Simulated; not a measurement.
## LiF (Fm-3m): V_F, q = 0

How does the lattice of LiF (Fm-3m) respond to V_F at charge 0, and which states lie at the filling edge? The model is a cell of 54 host atoms with 1 F taken out.

Program: an electronic-structure code. Level of theory: plane-wave PAW DFT, PBEsol; relaxation and single points of a defect supercell. Results are calculated unless marked as measured.

**1. Set-up**

The cell holds 53 atoms: 27 Li and 26 F. Cell: a = 8.499 Å, b = 8.499 Å, c = 8.499 Å, α = 60.0°, β = 60.0°, γ = 60.0°. It derives from LiF (space group Fm-3m). Nearest the centre at fractional (0.500, 0.500, 0.500): Li28 at 2.00 Å, Li32 at 2.00 Å, Li44 at 2.00 Å, Li34 at 2.00 Å, Li50 at 2.00 Å, Li46 at 2.00 Å, F12 at 2.83 Å, F16 at 2.83 Å.

Structure file:

```xyz
53
Lattice="0.0000 6.0099 6.0099 6.0099 0.0000 6.0099 6.0099 6.0099 0.0000" Properties=species:S:1:pos:R:3 pbc="T T T"
Li    0.0000    0.0000    0.0000
F     2.0033    2.0033    2.0033
Li    2.0033    2.0033    0.0000
F     4.0066    4.0066    2.0033
Li    4.0066    4.0066    0.0000
F     6.0099    6.0099    2.0033
Li    2.0033    0.0000    2.0033
F     4.0066    2.0033    4.0066
Li    4.0066    2.0033    2.0033
F     6.0099    4.0066    4.0066
Li    6.0099    4.0066    2.0033
F     8.0132    6.0099    4.0066
Li    4.0066    0.0000    4.0066
F     6.0099    2.0033    6.0099
Li    6.0099    2.0033    4.0066
F     8.0132    4.0066    6.0099
Li    8.0132    4.0066    4.0066
F    10.0165    6.0099    6.0099
Li    0.0000    2.0033    2.0033
F     2.0033    4.0066    4.0066
Li    2.0033    4.0066    2.0033
F     4.0066    6.0099    4.0066
Li    4.0066    6.0099    2.0033
F     6.0099    8.0132    4.0066
Li    2.0033    2.0033    4.0066
F     4.0066    4.0066    6.0099
Li    4.0066    4.0066    4.0066
Li    6.0099    6.0099    4.0066
F     8.0132    8.0132    6.0099
Li    4.0066    2.0033    6.0099
F     6.0099    4.0066    8.0132
Li    6.0099    4.0066    6.0099
F     8.0132    6.0099    8.0132
Li    8.0132    6.0099    6.0099
F    10.0165    8.0132    8.0132
Li    0.0000    4.0066    4.0066
F     2.0033    6.0099    6.0099
Li    2.0033    6.0099    4.0066
F     4.0066    8.0132    6.0099
Li    4.0066    8.0132    4.0066
F     6.0099   10.0165    6.0099
Li    2.0033    4.0066    6.0099
F     4.0066    6.0099    8.0132
Li    4.0066    6.0099    6.0099
F     6.0099    8.0132    8.0132
Li    6.0099    8.0132    6.0099
F     8.0132   10.0165    8.0132
Li    4.0066    4.0066    8.0132
F     6.0099    6.0099   10.0165
Li    6.0099    6.0099    8.0132
F     8.0132    8.0132   10.0165
Li    8.0132    8.0132    8.0132
F    10.0165   10.0165   10.0165
```

Screening for the image-charge correction: ε∞ = 2.09, ε0 = 9.46, from a response run on this crystal (DFPT, PBEsol) at that run's own cell.

The cell's shortest repeat is 8.5 Å.

Spin is on, and the cell's moment is fixed at 1 μB.

**2. Relaxation, PBEsol**

Random displacements of about 0.05 Å break the site symmetry at the start, so that the relaxation can reach a distorted minimum if there is one. Forces are taken at one point at (¼, ¼, ¼). The electron count is odd, so at least one spin is unpaired; this run locks the moment at 1 μB.

Input file q0_M1.relax/input.yaml:

```yaml
crystal:
  lattice:
    - [0.0, 2.00329385, 2.00329385]
    - [2.00329385, 0.0, 2.00329385]
    - [2.00329385, 2.00329385, 0.0]
  atoms:
    - { symbol: Li, position: [0.0, 0.0, 0.0] }
    - { symbol: F, position: [0.5, 0.5, 0.5] }
  supercell: [3, 3, 3]
  defects: [{ vacancy: 27 }]
basis:
  ecutwfc: 420
  xc_grid: 2
hamiltonian:
  xc: pbesol
  pseudopotentials: { kind: paw, paw: { folder: soft_1 }, xc_functional: pbe }
kpoints:
  mp_grid: { grid: [1, 1, 1], shift: [0.25, 0.25, 0.25] }
magnetization:
  spin_polarized: true
  initial_magnetization: 1
  spin_locking: { lock_magnetization: hard }
scf:
  occupations: { method: fixed }
  max_iter: 80
output:
  forces: true
  charged_corrections: { epsilon: 2.09, static_epsilon: 9.46 }
relax:
  f_tol: 0.02
  max_steps: 80
  random_displacement: { amplitude: 0.05, seed: 1403 }
checkpoint:
  write: "../q0_M1.relax.run"
  compress: false
  write_wavefunctions: true
  write_every: 100000
```

The run is started by

```sh
$ dft run input.yaml --threads 4 --pin off --max-ram 7536MiB --backend cpu --events-out ev --progress --plain --runs-dir out
```

Numbers of over 12 decimals in the logs are rounded to 6 here.

What it wrote:

```text
[... repeated set-up lines and file paths are left out, and long positions are rounded to six places ...]
Engine: dft, aarch64-unknown-linux-gnu
Pseudopotentials: kind: paw
Pseudopotential: Li, paw, valence charge 3, recommended cutoff 420 eV (normal), soft_1/Li.paw
Pseudopotential: F, paw, valence charge 7, recommended cutoff 420 eV (normal), soft_1/F.paw
Functional definition: PBEsol
  exchange = pbesol_x
  correlation = pbesol_c
Crystal: 53 atoms, lattice volume = 434.138 Å³
Basis set: ecut = 420 eV, 8441 PW (Γ), exchange–correlation on 120×120×120 points (8 copies of the dense FFT grid, shifted against one another)
Bands: 185, of which v1, the nominal top of the filled ones, is band 132 counted from 1 (131 counted from 0)
Symmetry: 1 space group operations
k-points: 1
Non-local potential: Li, projectors of the file, l = 0: 3, l = 1: 2, l = 2: 1
Non-local potential: F, projectors of the file, l = 0: 2, l = 1: 2, l = 2: 1
PAW form: soft (Blöchl's): semilocal exchange-correlation on the pseudo side does not see the compensation charge
PAW frozen core: F, regenerated for the run's functional, and the local potential with it (the file was generated under x = pbe(κ = 0.804, μ = 0.219515), c = pbe(β = 0.066725))
PAW one-centre angular grid: Li, 110 points (default); XC on 64 Gauss nodes
PAW one-centre angular grid: F, 110 points (default); XC on 64 Gauss nodes
Initial density: superposition of atomic densities (chi_scale 0.1, normalization cell, long waves kept (reshape's long-wave potential 0.28 eV rms))
Starting moments: Σ|m| = 1 μB on 53 of 53 sites
Initial wavefunctions: pseudopotential atomic-orbital guess
Functional: x = pbesol(κ = 0.804, μ = 0.123457), c = pbesol(β = 0.046)
SCF iter   1: F=—  HF=-26370.097101 eV  |F-HF|=—  |Δ(HF+E_count)|=         —  Δρ=3.41e-2 (↑3.21e-2 ↓3.41e-2)  dr2=1.14e1  dr2_m=1.01e-1  M=1.000 μB ∫|m|=1.025 μB  β_m=0.30  ethr=3.10e-3  ⟨swp⟩=4.0  Hψ=1181  notcnv=0  defer=90
preconditioner: auto → Resta (q_TF=auto, 2.510 Å⁻¹)  ε∞=2.8  [insulator: Δε(μ)=3.832 eV  Ē_g=19.431 eV  n_scr=112 (ndim 8)  ℏωp=25.8 eV  f_vac=0.000  ε∞_Penn≈2.8]
spin=Collinear: Resta preconditioning applied to the charge; magnetization (m = ρ↑ − ρ↓) channel mixes plain (no charge-response kernel on spin).
SCF iter   2: F=—  HF=-26370.392695 eV  |F-HF|=—  |Δ(HF+E_count)|=   2.96e-1  Δρ=2.26e-2 (↑2.06e-2 ↓2.26e-2)  dr2=4.77e0  dr2_m=5.42e-2  M=1.000 μB ∫|m|=1.035 μB  β_m=0.53  ethr=3.10e-3  ⟨swp⟩=2.0  Hψ=392  notcnv=0  defer=101
SCF iter   3: F=—  HF=-26371.848519 eV  |F-HF|=—  |Δ(HF+E_count)|=    1.46e0  Δρ=7.02e-3 (↑6.67e-3 ↓7.02e-3)  dr2=5.70e-1  dr2_m=3.76e-3  M=1.000 μB ∫|m|=1.031 μB  β_m=0.61  ethr=1.81e-3  ⟨swp⟩=3.0  Hψ=420  notcnv=0  defer=100
SCF iter   4: F=—  HF=-26371.911021 eV  |F-HF|=—  |Δ(HF+E_count)|=   6.25e-2  Δρ=1.21e-3 (↑1.10e-3 ↓1.21e-3)  dr2=1.20e-2  dr2_m=2.95e-4  M=1.000 μB ∫|m|=1.017 μB  β_m=0.80  ethr=2.17e-4  ⟨swp⟩=3.0  Hψ=589  notcnv=0  defer=103
SCF iter   5: F=—  HF=-26371.941966 eV  |F-HF|=—  |Δ(HF+E_count)|=   3.09e-2  Δρ=3.69e-4 (↑3.69e-4 ↓3.64e-4)  dr2=1.30e-3  dr2_m=4.41e-6  M=1.000 μB ∫|m|=1.014 μB  β_m=0.72  ethr=4.56e-6  ⟨swp⟩=3.0  Hψ=486  notcnv=0  defer=103
SCF iter   6: F=—  HF=-26371.941989 eV  |F-HF|=—  |Δ(HF+E_count)|=   2.26e-5  Δρ=1.04e-4 (↑1.04e-4 ↓1.04e-4)  dr2=1.14e-4  dr2_m=1.08e-6  M=1.000 μB ∫|m|=1.014 μB  β_m=0.70  ethr=4.94e-7  ⟨swp⟩=2.5  Hψ=513  notcnv=0  defer=103
SCF iter   7: F=—  HF=-26371.941981 eV  |F-HF|=—  |Δ(HF+E_count)|=   8.31e-6  Δρ=2.26e-5 (↑2.26e-5 ↓2.03e-5)  dr2=7.50e-6  dr2_m=1.22e-7  M=1.000 μB ∫|m|=1.014 μB  β_m=0.84  ethr=3.80e-9  ⟨swp⟩=2.0  Hψ=1129  notcnv=0
SCF iter   8: F=-26371.941985 eV  HF=-26371.941985 eV  |F-HF|=3.58e-7  |Δ(HF+E_count)|=   4.36e-6  Δρ=7.52e-6 (↑7.52e-6 ↓7.42e-6)  dr2=7.36e-7  dr2_m=1.87e-9  M=1.000 μB ∫|m|=1.014 μB  ethr=2.85e-9  ⟨swp⟩=3.0  Hψ=679  notcnv=0
SCF 1 converged in 8 iterations: F = -26371.941985 eV  dr2 = 7.36e-7
  greatest PAW one-centre occupation: 1.000 electrons in one spin orbital (limit 2), on the Li atom at site 51 (counted from 0), in its partial waves of l = 0
relax step   1: F+E_penalty+E_count = -26371.94198461 eV  Δ(F+E_penalty+E_count) = +0.000e0 eV  max|allowed force component| = 4.225e-1 eV/Å  Δτ_max = 0.0000 Å  (8 SCF iters, dr2 threshold 1.00e-5 eV, accepted)
[... the SCF cycles and remarks between the steps are left out from here to the last step ...]
relax step   2: F+E_penalty+E_count = -26372.13555235 eV  Δ(F+E_penalty+E_count) = -1.936e-1 eV  max|allowed force component| = 2.661e-1 eV/Å  Δτ_max = 0.0383 Å  (6 SCF iters, dr2 threshold 1.12e-5 eV, accepted)
relax step   3: F+E_penalty+E_count = -26372.29924107 eV  Δ(F+E_penalty+E_count) = -1.637e-1 eV  max|allowed force component| = 1.274e-2 eV/Å  Δτ_max = 0.0632 Å  (6 SCF iters, dr2 threshold 4.43e-6 eV, accepted)
iter 1 solved again at ethr=3.37e-10 eV; its pass at ethr=3.10e-3 eV (dr2=8.86e-7 eV) is discarded
SCF iter   1: F=—  HF=-26372.299241 eV  |F-HF|=—  |Δ(HF+E_count)|=         —  Δρ=9.13e-6 (↑9.13e-6 ↓9.08e-6)  dr2=8.87e-7  dr2_m=1.52e-9  M=1.000 μB ∫|m|=1.013 μB  β_m=0.30  ethr=3.37e-10  ⟨swp⟩=1.0  Hψ=895  notcnv=0  defer=89
SCF iter   2: F=—  HF=-26372.299241 eV  |F-HF|=—  |Δ(HF+E_count)|=   8.36e-8  Δρ=4.20e-6 (↑4.20e-6 ↓4.19e-6)  dr2=2.46e-7  dr2_m=9.31e-10  M=1.000 μB ∫|m|=1.013 μB  β_m=0.42  ethr=3.37e-10  ⟨swp⟩=2.0  Hψ=405  notcnv=0  defer=89
iter 3 did not close the SCF: its close was put off for a magnetic moment that had not settled (scf_convergence_deferred on its scf_iter line)
SCF iter   3: F=-26372.299241 eV  HF=-26372.299241 eV  |F-HF|=2.62e-8  |Δ(HF+E_count)|=   6.43e-8  Δρ=1.84e-6 (↑1.81e-6 ↓1.84e-6)  dr2=6.16e-8  dr2_m=2.98e-10  M=1.000 μB ∫|m|=1.013 μB  β_m=0.71  ethr=3.80e-11  ⟨swp⟩=3.0  Hψ=798  notcnv=0
SCF iter   4: F=-26372.299241 eV  HF=-26372.299241 eV  |F-HF|=7.82e-10  |Δ(HF+E_count)|=   3.48e-8  Δρ=3.40e-7 (↑3.40e-7 ↓3.39e-7)  dr2=1.21e-9  dr2_m=3.00e-12  M=1.000 μB ∫|m|=1.013 μB  ethr=2.34e-11  ⟨swp⟩=1.0  Hψ=813  notcnv=0
SCF 4 converged in 4 iterations: F = -26372.299241 eV  dr2 = 1.21e-9
relax step   4: F+E_penalty+E_count = -26372.29924145 eV  Δ(F+E_penalty+E_count) = -3.867e-7 eV  max|allowed force component| = 1.268e-2 eV/Å  Δτ_max = 0.0000 Å  (4 SCF iters, accepted)
NSCF: frozen V_eff on 1 k-points
the band table was solved once a step of the walk had ended and its energy, with any forces and stress, was formed, with the checks that follow a solve (1800 applications of the Hamiltonian). They found nothing against the state; [...]
SCF converged after 4 iterations
Magnetization: 1.0000 μB (132.0000 up, 131.0000 down)
Absolute magnetization: 1.0131 μB (∫|ρ↑−ρ↓|, with the PAW one-centre terms)
Spin contamination: 0.0009 ħ² per cell (⟨S²⟩ above its minimum at these occupations)
Per-site moments (μB) at R_I (Å): [(3.274889215490401e-5, 0.824813), (3.176368154326194e-5, 0.825618), (0.000622478, 0.822921), [... 50 left out ...]
Free energy (F): -26372.299241 eV
Harris-Foulkes:  -26372.299241 eV  (|F-HF|=7.82e-10)
Internal energy: -26372.299241 eV  (E = F + TS)
E sigma→0 (E₀):  -26372.299241 eV
Fermi energy:    6.716992 (↑ 6.716992, ↓ 0.773529) eV
--- Per-component energies (eV) ---
  E_band       = -3145.770475
  E_kinetic    = 5625.908659
  E_local      = -17517.519563  (includes V_loc(G=0)·N_el)
  E_nonlocal   = 1752.566251
  E_hartree    = 6114.541482
  E_xc         = -2241.181851
  E_vxc        = -2895.396180  (∫ρ·V_xc dr)
  E_paw        = -5766.367910  (= ΣΔE_a)
  E_vpaw       = -2340.436721  (= ΣTr[D̂ρ^β])
  E_aug_tail   = 0.025809  (compensation charges beyond the density's cutoff)
  E_ewald      = -14341.375627
  E_core_change = 1.103509  (= ΣΔE_core)
  E_smearing   = -0.000000  (= −TS)
  E_closure    = 0.000000  (closes the sum)
  Σ components = -26372.299241   (vs F -26372.299241, Δ=0.00e0)
--- Forces (eV/Å), atoms counted from 1 ---
  atom   1  Li    -0.00369620    -0.00082614    -0.00201051
  atom   2  F     -0.00526395    -0.00346098     0.00528207
  [... 7 atoms left out ...]
  atom  10  F     -0.00354349    -0.00016443    -0.00491105
  [... 1 atom left out ...]
  atom  12  F      0.00677739    -0.00038419    -0.00442419
  [... 11 atoms left out ...]
  atom  24  F      0.00198246     0.00284331    -0.00216528
  [... 3 atoms left out ...]
  atom  28  Li     0.00064142    -0.00604891    -0.00812553
  [... 2 atoms left out ...]
  atom  31  F     -0.00060657    -0.00051716    -0.00287033
  atom  32  Li     0.00112618    -0.00344727     0.00096053
  [... 1 atom left out ...]
  atom  34  Li     0.00549502     0.00279893     0.00026094
  [... 9 atoms left out ...]
  atom  44  Li    -0.01268479    -0.00361440     0.00042354
  [... 1 atom left out ...]
  atom  46  Li     0.00632082     0.00947990     0.00320881
  [... 3 atoms left out ...]
  atom  50  Li     0.01019000    -0.00010383     0.00919933
  [... 3 atoms left out ...]
  max |Σ_I F_I| component: 7.37e-6 eV/Å
--- Band table (eV) ---
  k-point 0 ↑: bands = ["-39.3616", "-39.3319", "-39.3245", "-39.3194", [... 177 left out ...] "18.2213", "18.2222", "18.5551", "18.6902"]
  k-point 0 ↓: bands = ["-39.3591", "-39.3293", "-39.3233", "-39.3177", [... 177 left out ...] "18.3361", "18.3369", "18.6989", "18.8499"]
--- Relaxed structure (4 steps of the walk, 4 accepted, 0 SCFs on fresh bases) ---
  F+E_penalty+E_count = -26372.29924145 eV   max|allowed force component| = 1.268e-2 eV/Å
  atoms:
    - { symbol: Li, position: [0.000187, 6.510153409042919e-5, -0.000175] }
    - { symbol: F, position: [0.166760, 0.166382, 0.166420] }
    [... 7 atoms left out ...]
    - { symbol: F, position: [0.166058, 0.499937, 0.499576] }
    [... 1 atom left out ...]
    - { symbol: F, position: [0.166205, 0.499783, 0.833847] }
    [... 11 atoms left out ...]
    - { symbol: F, position: [0.500346, 0.165554, 0.833946] }
    [... 3 atoms left out ...]
    - { symbol: Li, position: [0.330109, 0.329401, 0.669966] }
    [... 2 atoms left out ...]
    - { symbol: F, position: [0.500409, 0.834340, 0.165145] }
    - { symbol: Li, position: [0.329726, 0.670229, 0.329204] }
    [... 1 atom left out ...]
    - { symbol: Li, position: [0.329924, 0.670330, 0.669935] }
    [... 9 atoms left out ...]
    - { symbol: Li, position: [0.670349, 0.329617, 0.329538] }
    [... 1 atom left out ...]
    - { symbol: Li, position: [0.670696, 0.329537, 0.669896] }
    [... 3 atoms left out ...]
    - { symbol: Li, position: [0.671075, 0.669878, 0.329077] }
    [... 3 atoms left out ...]
```

The job ended after 30 s (4 threads of Arm Neoverse V1, shared host; peak memory 1.2 GiB; 1.9 min of CPU time).

The steps of the relaxation:

| step | energy less that of the first step (eV) | largest force component (eV/Å) |
| --- | --- | --- |
| 1 | 0.0000 | 0.4225 |
| 2 | -0.1936 | 0.2661 |
| 3 | -0.3573 | 0.0127 |
| 4 | -0.3573 | 0.0127 |

The atoms that moved most (Å, from the sites as typed, ahead of the random displacement, the mean shift of all atoms taken out):

| atom | dx | dy | dz | length |
| --- | --- | --- | --- | --- |
| Li32 | -0.001 | -0.046 | -0.001 | 0.046 |
| Li50 | -0.004 | 0.001 | 0.045 | 0.045 |
| Li34 | 0.044 | -0.001 | 0.000 | 0.044 |
| Li28 | -0.001 | 0.001 | -0.044 | 0.044 |
| Li46 | -0.001 | 0.044 | 0.000 | 0.044 |
| Li44 | -0.042 | 0.000 | -0.001 | 0.042 |
| F45 | 0.001 | 0.008 | 0.008 | 0.011 |
| F22 | -0.007 | 0.001 | -0.008 | 0.010 |

The largest force component ends at 0.0127 eV/Å, within the tolerance of 0.02 eV/Å. The energy fell by 0.36 eV, counted from the randomly displaced start.

Neighbours of the ideal centre at the end:

| atom | distance (Å) |
| --- | --- |
| Li34 | 2.045 |
| Li28 | 2.046 |
| Li46 | 2.047 |
| Li44 | 2.048 |
| Li50 | 2.049 |
| Li32 | 2.050 |
| F12 | 2.837 |
| F33 | 2.839 |
| F29 | 2.840 |
| F10 | 2.840 |
| F24 | 2.840 |
| F16 | 2.841 |
| F39 | 2.842 |
| F26 | 2.843 |
| F31 | 2.844 |
| F22 | 2.845 |

(Continued in part 2 of 2.)

[Logs are printed without paths, hosts, clocks, repeated set-up lines and the standing remarks that a program may print on its own settings, such as how far it seeks lower states.]

[Hosts, paths, dates, database ids (printed as entryN), source tags and the programs' standing remarks are cut or masked in the printed files.]

[A defect's name tells the site on which it was built; relaxed atoms can leave that site.]

[For some hosts the program warned that the k-mesh of the response run may be too coarse for force constants and the static dielectric constant; such warnings are not shown here.]
